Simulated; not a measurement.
# What other settings do to the phonons of AlGaN2 (P-4m2)

Wanted: the effect of changed and faulty phonon settings on AlGaN2 (P-4m2).

Program: an electronic-structure code. Level of theory: DFT LDA, scalar-relativistic, plane waves, norm-conserving pseudopotentials. Results are calculated unless marked as measured.

## Step 1: The structure

Symmetry: P-4m2, No. 115, tetragonal system. The conventional cell has a = 3.111 Å, b = 3.111 Å, c = 4.379 Å, α = 90.00°, β = 90.00°, γ = 90.00°. Nearest to Al lie 4 N at 1.88 Å. Ga has 4 N at 1.93 Å nearest. Nearest to N lie 2 Al at 1.88 Å and 2 Ga at 1.93 Å. Farther neighbours and most contacts between anions are not listed.

Coordinates:

```cif
data_structure
_symmetry_space_group_name_H-M 'P 1'
_symmetry_Int_Tables_number 1
_cell_length_a 3.1113
_cell_length_b 3.1113
_cell_length_c 4.3790
_cell_angle_alpha 90.000
_cell_angle_beta 90.000
_cell_angle_gamma 90.000
_cell_volume 42.39
loop_
_atom_site_label
_atom_site_type_symbol
_atom_site_fract_x
_atom_site_fract_y
_atom_site_fract_z
_atom_site_occupancy
Al1 Al 0.50000 0.50000 0.50000 1
Ga2 Ga 0.00000 0.00000 0.00000 1
N3 N 0.50000 0.00000 0.73966 1
N4 N 0.00000 0.50000 0.26034 1
```

## Step 2: Zone-centre response

The cell comes from relaxations at this level that are not shown. The zone centre is the only wavevector solved here; it holds the modes that light can see, as far as symmetry allows. The response to a homogeneous field gives the Born charges and the dielectric tensor, and its change with displacement the Raman tensors.

The input, input.yaml:

```yaml
crystal:
  lattice:
    - [3.1113164584, 0.0, 0.0]
    - [0.0, 3.1113164584, 0.0]
    - [0.0, 0.0, 4.3790390907]
  atoms:
    - { symbol: Al, position: [0.5, 0.5, 0.5] }
    - { symbol: Ga, position: [0.0, 0.0, 0.0] }
    - { symbol: "N", position: [0.5, 0.0, 0.7396584395] }
    - { symbol: "N", position: [0.0, 0.5, 0.2603415605] }
kpoints:
  mp_grid: { grid: [8, 8, 4] }
hamiltonian:
  xc: lda
  pseudopotentials: { kind: nc }
scf:
  occupations: { method: fixed }
output:
  eigenvalues: true
phonons:
  method: dfpt
  dielectric: true
  rigid_motions: translations
  raman: true
```

Run with:

```
$ dft run input.yaml --threads 4 --pin off --max-ram 7168MiB --backend cpu --events-out ev --progress --plain --runs-dir out
```

Log:

```text
Engine: dft, aarch64-unknown-linux-gnu
Pseudopotentials: kind: nc
Pseudopotential: Al, nc, valence charge 3, recommended cutoff 598.650497 eV (normal), Al.nc.paw (PseudoDojo's, or run here from an input of PseudoDojo's: the run reads no file of this project's for it)
Pseudopotential: Ga, nc, valence charge 13, recommended cutoff 1088.45545 eV (normal), Ga.nc.paw (PseudoDojo's, or run here from an input of PseudoDojo's: the run reads no file of this project's for it)
Pseudopotential: N, nc, valence charge 5, recommended cutoff 1142.878222 eV (normal), N.nc.paw (PseudoDojo's, or run here from an input of PseudoDojo's: the run reads no file of this project's for it)
Functional definition: SPW92
  exchange = slater_x
  correlation = pw_c
Crystal: 4 atoms, lattice volume = 42.390 Å³
Basis set: ecut = 1142.878222 eV, 3713 PW (Γ), exchange–correlation on 72×72×100 points (8 copies of the dense FFT grid, shifted against one another)
Bands: 17, of which v1, the nominal top of the filled ones, is band 13 counted from 1 (12 counted from 0)
Symmetry: 8 space group operations
k-points: 132 of 256 (irreducible under 1 space group operation, time reversal used)
Non-local potential: Al, projectors of the file, l = 0: 2, l = 1: 2, l = 2: 2
Non-local potential: Ga, projectors of the file, l = 0: 2, l = 1: 2, l = 2: 2
Non-local potential: N, projectors of the file, l = 0: 2, l = 1: 2
Initial density: superposition of atomic densities (chi_scale 0.1, normalization cell, long waves kept (reshape's long-wave potential 0.06 eV rms))
Initial wavefunctions: pseudopotential atomic-orbital guess
Functional: x = slater, c = lda
SCF iter   1: F=—  HF=-2712.692110 eV  |F-HF|=—  |Δ(HF+E_count)|=         —  Δρ=1.17e-1  dr2=6.47e0  ethr=3.10e-3  ⟨swp⟩=5.5  Hψ=10793  notcnv=0  defer=258
preconditioner: auto → none  [insulator: Δε(μ)=4.152 eV  Ē_g=16.571 eV  n_scr=14 (ndim 8)  ℏωp=29.1 eV  f_vac=0.000  ε∞_Penn≈4.1]
SCF iter   2: F=—  HF=-2711.005095 eV  |F-HF|=—  |Δ(HF+E_count)|=    1.69e0  Δρ=6.25e-2  dr2=1.02e0  ethr=3.10e-3  ⟨swp⟩=3.3  Hψ=5787  notcnv=0  defer=264
SCF iter   3: F=—  HF=-2710.722825 eV  |F-HF|=—  |Δ(HF+E_count)|=   2.82e-1  Δρ=1.82e-2  dr2=7.79e-2  ethr=3.10e-3  ⟨swp⟩=2.1  Hψ=3806  notcnv=0  defer=255
SCF iter   4: F=—  HF=-2710.703143 eV  |F-HF|=—  |Δ(HF+E_count)|=   1.97e-2  Δρ=3.56e-3  dr2=4.51e-3  ethr=3.00e-4  ⟨swp⟩=2.6  Hψ=3997  notcnv=0  defer=264
SCF iter   5: F=—  HF=-2710.701749 eV  |F-HF|=—  |Δ(HF+E_count)|=   1.39e-3  Δρ=4.67e-4  dr2=4.13e-5  ethr=1.73e-5  ⟨swp⟩=2.1  Hψ=3748  notcnv=0  defer=264
SCF iter   6: F=—  HF=-2710.701747 eV  |F-HF|=—  |Δ(HF+E_count)|=   2.89e-6  Δρ=1.58e-4  dr2=3.02e-6  ethr=1.59e-7  ⟨swp⟩=2.3  Hψ=3813  notcnv=0  defer=262
SCF iter   7: F=—  HF=-2710.701748 eV  |F-HF|=—  |Δ(HF+E_count)|=   1.34e-6  Δρ=1.89e-5  dr2=4.11e-8  ethr=1.16e-8  ⟨swp⟩=1.5  Hψ=2790  notcnv=0  defer=5
SCF iter   8: F=—  HF=-2710.701742 eV  |F-HF|=—  |Δ(HF+E_count)|=   5.46e-6  Δρ=2.16e-6  dr2=5.15e-10  ethr=1.58e-10  ⟨swp⟩=2.7  Hψ=4145  notcnv=0
SCF iter   9: F=-2710.701742 eV  HF=-2710.701742 eV  |F-HF|=4.55e-12  |Δ(HF+E_count)|=  2.09e-11  Δρ=2.09e-7  dr2=7.45e-12  ethr=1.00e-12  ⟨swp⟩=8.4  Hψ=14871  notcnv=0
SCF 1 converged in 9 iterations: F = -2710.701742 eV  dr2 = 7.45e-12
DFPT response loops at Γ: preconditioner auto → none (the input reference at scf.mixing.eps_inf says where Resta's filter doesn't serve); β = 0.50; Broyden in place of MSR1
── the response to a field inside a basis, on 10×10×8 k-points: an SCF that follows is theirs, and a resumed run solves both again ──
Bands: 14, of which v1, the nominal top of the filled ones, is band 13 counted from 1 (12 counted from 0)
k-points: 60
Initial density: handed on by an earlier stage of this run
Initial wavefunctions: pseudopotential atomic-orbital guess (no wavefunctions were taken with the density)
Eigensolver: Dense (60 Hₖ)
SCF iter   1: F=—  HF=-2710.696603 eV  |F-HF|=—  |Δ(HF+E_count)|=         —  Δρ=1.39e-4  dr2=7.22e-7  ethr=1.00e-1
preconditioner: auto → none  [insulator: Δε(μ)=3.270 eV  Ē_g=14.052 eV  n_scr=14 (ndim 8)  ℏωp=29.1 eV  f_vac=0.001  ε∞_Penn≈5.3]
SCF iter   2: F=—  HF=-2710.696604 eV  |F-HF|=—  |Δ(HF+E_count)|=   6.57e-7  Δρ=6.78e-5  dr2=1.62e-7  ethr=2.78e-9
SCF iter   3: F=—  HF=-2710.696604 eV  |F-HF|=—  |Δ(HF+E_count)|=   2.47e-7  Δρ=1.29e-5  dr2=4.46e-8  ethr=6.25e-10
SCF iter   4: F=—  HF=-2710.696604 eV  |F-HF|=—  |Δ(HF+E_count)|=   9.74e-9  Δρ=1.51e-6  dr2=4.39e-10  ethr=1.72e-10
SCF iter   5: F=-2710.696604 eV  HF=-2710.696604 eV  |F-HF|=5.00e-12  |Δ(HF+E_count)|=  1.91e-11  Δρ=3.81e-7  dr2=1.48e-11  ethr=1.69e-12
SCF 1 converged in 5 iterations: F = -2710.696604 eV  dr2 = 1.48e-11
DFPT response loops at Γ: mixed as the last ones told, above
DFPT response loops at Γ: mixed as the last ones told, above
WARN: field response: ε∞ stands inside a basis, on 10×10×8 points; the force constants stand on the 8×8×4 k-mesh, whose period is 11.05 times the interband length at k = (0.0000, 0.0000, 0.0000), direct gap 3.111 eV, under 14: take them and everything formed from them as unconverged, and compare with a denser kpoints.mp_grid
SCF converged after 9 iterations
Free energy (F): -2710.701742 eV
Harris-Foulkes:  -2710.701742 eV  (|F-HF|=4.55e-12)
Internal energy: -2710.701742 eV  (E = F + TS)
E sigma→0 (E₀):  -2710.701742 eV
Fermi energy:    8.958277 eV
--- Per-component energies (eV) ---
  E_band       = 13.449868
  E_kinetic    = 2129.332022
  E_local      = -2042.352741  (includes V_loc(G=0)·N_el)
  E_nonlocal   = -1089.595302
  E_hartree    = 801.083413
  E_xc         = -760.560247
  E_vxc        = -586.100989  (∫ρ·V_xc dr)
  E_ewald      = -1748.608888
  E_smearing   = -0.000000  (= −TS)
  E_closure    = -0.000000  (closes the sum)
  Σ components = -2710.701742   (vs F -2710.701742, Δ=0.00e0)
--- Band table (eV; the first three rows and the last of 132) ---
  k-point 0: bands = [... 9 lower, 6.5454, 8.7319, 8.9583, 8.9583, 12.0688, 12.4922, 16.5893, 20.3077]
  k-point 1: bands = [... 9 lower, 6.8218, 7.6616, 8.5614, 8.5614, 12.9649, 13.5128, 16.9103, 19.2259]
  k-point 2: bands = [... 9 lower, 7.3421, 7.3421, 7.9261, 7.9261, 14.3114, 14.4366, 17.0230, 18.2498]
  k-point 131: bands = [... 9 lower, 4.8288, 5.5960, 5.6036, 5.6036, 15.1556, 15.1556, 18.0036, 19.8900]
--- Phonons (Γ-DFPT): 7 representative perturbations + reference, on 132 of 256 k-points (Σ response iterations 21) ---
  k mesh reduced under 1 symmetry operation, with k and −k counted as one. Each operation leaves every solved perturbation unchanged. A smaller set is not considered because the run solves the response to a homogeneous field
  ASR residual: 2.148e-4 → 0.000e0 eV/Å²; symmetrization residual: 1.361e-5 eV/Å²
  ASR residual per site (eV/Å²): 1.46e-5 2.15e-4 2.98e-5 2.98e-5
  Γ frequencies (cm⁻¹): 0.00 0.00 0.00 260.03 260.03 444.81 586.23 586.23 631.63 684.25 684.25 707.33
  ε∞ (high-frequency dielectric tensor):
        5.056617     0.000000    -0.000000
        0.000000     5.056617     0.000000
       -0.000000     0.000000     5.037229
  ε⁰ (static dielectric tensor: ions relaxed, cell fixed):
        9.040501     0.000000    -0.000000
        0.000000     9.040501    -0.000000
       -0.000000    -0.000000     9.099492
  ε⁰ − ε∞ (ionic part):
        3.983885     0.000000    -0.000000
        0.000000     3.983885    -0.000000
       -0.000000    -0.000000     4.062263
  softest optical mode at Γ: 260.03 cm⁻¹; the repairs (sum rule, projections) moved no ω² at Γ by more than (2.00 cm⁻¹)²
  Born effective charges Z* (e; rows j = field, columns β = displacement):
    site 0:
         2.49930    0.00000   -0.00000
         0.00000    2.49930    0.00000
        -0.00000    0.00000    2.70743
    site 1:
         2.62027    0.00000    0.00000
         0.00000    2.62027    0.00000
         0.00000    0.00000    2.45504
    site 2:
        -2.70707    0.00000   -0.00000
         0.00000   -2.41250    0.00000
         0.00000    0.00000   -2.58124
    site 3:
        -2.41250    0.00000    0.00000
         0.00000   -2.70707    0.00000
        -0.00000    0.00000   -2.58124
  Z* charge neutrality: 2.862e-4 e pre-enforcement
  solved inside a basis spanned on kpoints, on 10×10×8 k-points transformed towards the longest dipole: ε∞ is read to err by 1.4e-2, Z* by 1.4e-2 e (field_mesh: kpoints solves on kpoints); Z* is corrected for what the basis lacks
  Raman tensors (in the event stream and the table raman_tensors.tsv): an entry may err by 5.1e-3 Å², one of the second-order susceptibility by 8.4e-3 pm/V (basis, points and sum rule); their sum over the sites missed zero by 5.602e-5 Å² ahead of its enforcement
  optical modes at Γ without the LO–TO term, one row a degenerate level:
      ω (cm⁻¹)  modes    IR ((D/Å)²/amu)  static Raman (Å⁴/amu)  depolarisation
        260.03      2             0.4158                 0.7577           0.750
        444.81      1             1.9679                 1.7663           0.750
        586.23      2            36.2623                27.1886           0.750
        631.63      1            28.2425                 6.6711           0.750
        684.25      2            21.8610                 1.8128           0.750
        707.33      1             0.0000                20.6402           0.011
  optical modes at Γ + LO–TO along q̂ = [1.0000, 0.0000, 0.0000]:
      ω (cm⁻¹)  modes    IR ((D/Å)²/amu)  static Raman (Å⁴/amu)  depolarisation
        260.03      1             0.2079                 0.3789           0.750
        262.09      1             0.0558                 0.4957           0.750
        444.81      1             1.9679                 1.7663           0.750
        586.23      1            18.1311                13.5943           0.750
        631.63      1            28.2425                 6.6711           0.750
        638.78      1             1.3655                 6.4119           0.750
        684.25      1            10.9305                 0.9064           0.750
        707.33      1             0.0000                20.6402           0.011
        833.05      1            27.8482                20.1066           0.750
  optical modes at Γ + LO–TO along q̂ = [0.0000, 1.0000, 0.0000]:
      ω (cm⁻¹)  modes    IR ((D/Å)²/amu)  static Raman (Å⁴/amu)  depolarisation
        260.03      1             0.2079                 0.3789           0.750
        262.09      1             0.0558                 0.4957           0.750
        444.81      1             1.9679                 1.7663           0.750
        586.23      1            18.1311                13.5943           0.750
        631.63      1            28.2425                 6.6711           0.750
        638.78      1             1.3655                 6.4119           0.750
        684.25      1            10.9305                 0.9064           0.750
        707.33      1             0.0000                20.6402           0.011
        833.05      1            27.8482                20.1066           0.750
  optical modes at Γ + LO–TO along q̂ = [0.0000, 0.0000, 1.0000]:
      ω (cm⁻¹)  modes    IR ((D/Å)²/amu)  static Raman (Å⁴/amu)  depolarisation
        260.03      2             0.4158                 0.7577           0.750
        453.70      1             0.3172                 1.1353           0.750
        586.23      2            36.2623                27.1886           0.750
        684.25      2            21.8610                 1.8128           0.750
        707.33      1             0.0000                20.6402           0.011
        832.30      1            29.8933                17.9500           0.750
```

It took 5.9 min on 4 threads of Arm Neoverse N1, shared host; peak memory 1.7 GiB; 23 min of CPU time.

A gap read on the k-mesh alone can miss the band edges.

Numbers from this step:

* gap on the k-mesh: 3.111 eV
* volume per atom: 10.60 Å³
* sum-rule residual before enforcement: 2.15e-4 eV/Å²
* miss of the charge sum rule: 2.86e-4 e
* estimated error of the dielectric tensor: 0.01388
* estimated error of the Born charges: 0.01432 e
* point group: -42m
* highest optical mode at the zone centre (no LO-TO term): 707.3 cm⁻¹
* lowest optical zone-centre mode: 260.0 cm⁻¹
* mean high-frequency dielectric constant: 5.050
* largest Born charge (third of the trace): 2.569 e
* mean static dielectric constant: 9.060
* top of the zone-centre spectrum with the field: 833.0 cm⁻¹

Without the LO-TO term. Patterns of degenerate modes are one choice out of their space. The modes at Γ (shares of kinetic energy by element, %):

```csv
mode,frequency (cm⁻¹),symmetry,Al %,Ga %,N %
1,0.0,acoustic,22,56,22
2,0.0,acoustic,22,56,22
3,0.0,acoustic,22,56,22
4,260.0,E,47,35,18
5,260.0,E,47,35,18
6,444.8,B2,38,43,19
7,586.2,E,4,9,87
8,586.2,E,4,9,87
9,631.6,B2,40,1,59
10,684.2,E,27,0,73
11,684.2,E,27,0,73
12,707.3,A1,0,0,100
```

Displacements in mode 5 (260.0 cm⁻¹), the largest set to 1:
```
Al1  0.00  1.00  0.00
Ga2  0.00 -0.54  0.00
N3   0.00  0.86  0.00
N4   0.00 -0.10  0.00
```

Displacements in mode 12 (707.3 cm⁻¹), the largest set to 1:
```
Al1  0.00  0.00  0.00
Ga2  0.00  0.00  0.00
N3   0.00  0.00 -1.00
N4   0.00  0.00  1.00
```

Before it was imposed, the acoustic sum rule was missed by 2.1e-4 eV/Å² and the charge sum rule by 2.9e-4 e. Small misses are needed for a sound result but don't prove that mesh and cutoff are converged. The lowest optical mode is real, 260 cm⁻¹.

The log warns of the k mesh: “the force constants stand on the 8×8×4 k-mesh, whose period is 11.05 times the interband length at k = (0.0000, 0.0000, 0.0000), direct gap 3.111 eV, under 14: take them and everything formed from them as unconverged”.

(Continued in part 2 of 2.)

[Logs are printed without paths, hosts, clocks, repeated set-up lines and the standing remarks that a program may print on its own settings, such as how far it seeks lower states.]

[Hosts, paths, dates, database ids (printed as entryN), source tags and the programs' standing remarks are cut or masked in the printed files.]
